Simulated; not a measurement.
## ZnSe (Stilleite, F-43m): in-plane stress against strain, fitted and tested on a withheld row

System: ZnSe (Stilleite, F-43m), 1 Zn and 1 Se in the cell. From the study “ZnSe (Stilleite, F-43m) under biaxial strain in the (001) plane”.

Method: DFT LDA, scalar-relativistic, plane waves, PAW; PAW set soft_1. Settings shared by all rows: cutoff 420 eV. The PAW files were made for PBE; the program adapts parts of them to the functional of the run, but their partial waves stay those of PBE, an approximation that was not tested in this session. Only the zone centre was solved, so an instability at another wavevector cannot show here.

Stress is positive in compression; energies are extrapolated to zero smearing, and E0 is that at rest; the axis is the normal of the plane; the edges not held and the atoms are relaxed in each cell.

Computed values, one withheld:

```tsv
strain (%)	in-plane stress (GPa)
-4	3.880
-3	2.817
-2	1.819
-1	0.882
0	-0.002
1	-0.823
2	-1.598
3	-2.325
4	?
```

**Question.** What in-plane stress should the row at strain = 4 % hold? Fit a suitable law to the other rows.

**Law.** Hooke's law makes the stress proportional to the strain at first, and higher-order elasticity bends the line, so a cubic is fitted; stress is positive in compression. In symbols, σ = c0 + c1 x + c2 x² + c3 x³, x in %, with in-plane stress in GPa.

**Fit.** Least squares on 8 rows gives c0 = 9.4372e-4, c1 = -0.8521, c2 = 0.027261 and c3 = -5.4040e-4.

```tsv
strain (%)	computed	fit	computed − fit
-4	3.880	3.8801	-0.0001
-3	2.817	2.8172	-0.0002
-2	1.819	1.8185	0.0005
-1	0.882	0.8808	0.0012
0	-0.002	0.0009	-0.0029
1	-0.823	-0.8244	0.0014
2	-1.598	-1.5985	0.0005
3	-2.325	-2.3246	-0.0004
```

The slope at zero strain gives a biaxial modulus of −100 c1 = 85.2 GPa in the (001) plane.

**Prediction.** At strain = 4 % the law predicts -3.0059 GPa. The computed value is -3.006 GPa, within one unit of its last digit of the prediction. The row lies beyond the fitted rows, so this is an extrapolation. The miss is of the size of the rounding of the printed values.

Wall times in the study that this comes from, which may hold more runs than are used here (LDA, ZnSe, 2 atoms, cutoff 420 eV), all on 4 threads of Arm Neoverse V2, shared host:

| run | k-mesh | runs | wall time |
| --- | --- | --- | --- |
| cell relaxation | 8×8×8 | 1 | 3.3 s |
| cell relaxation | 12×12×12 | 9 | 3.2 to 12 s each |
| DFPT phonons | 12×12×12 | 9 | 46 s to 2.9 min each |

[Logs are printed without paths, hosts, clocks, repeated set-up lines and the standing remarks that a program may print on its own settings, such as how far it seeks lower states.]

[Hosts, paths, dates, database ids (printed as entryN), source tags and the programs' standing remarks are cut or masked in the printed files.]
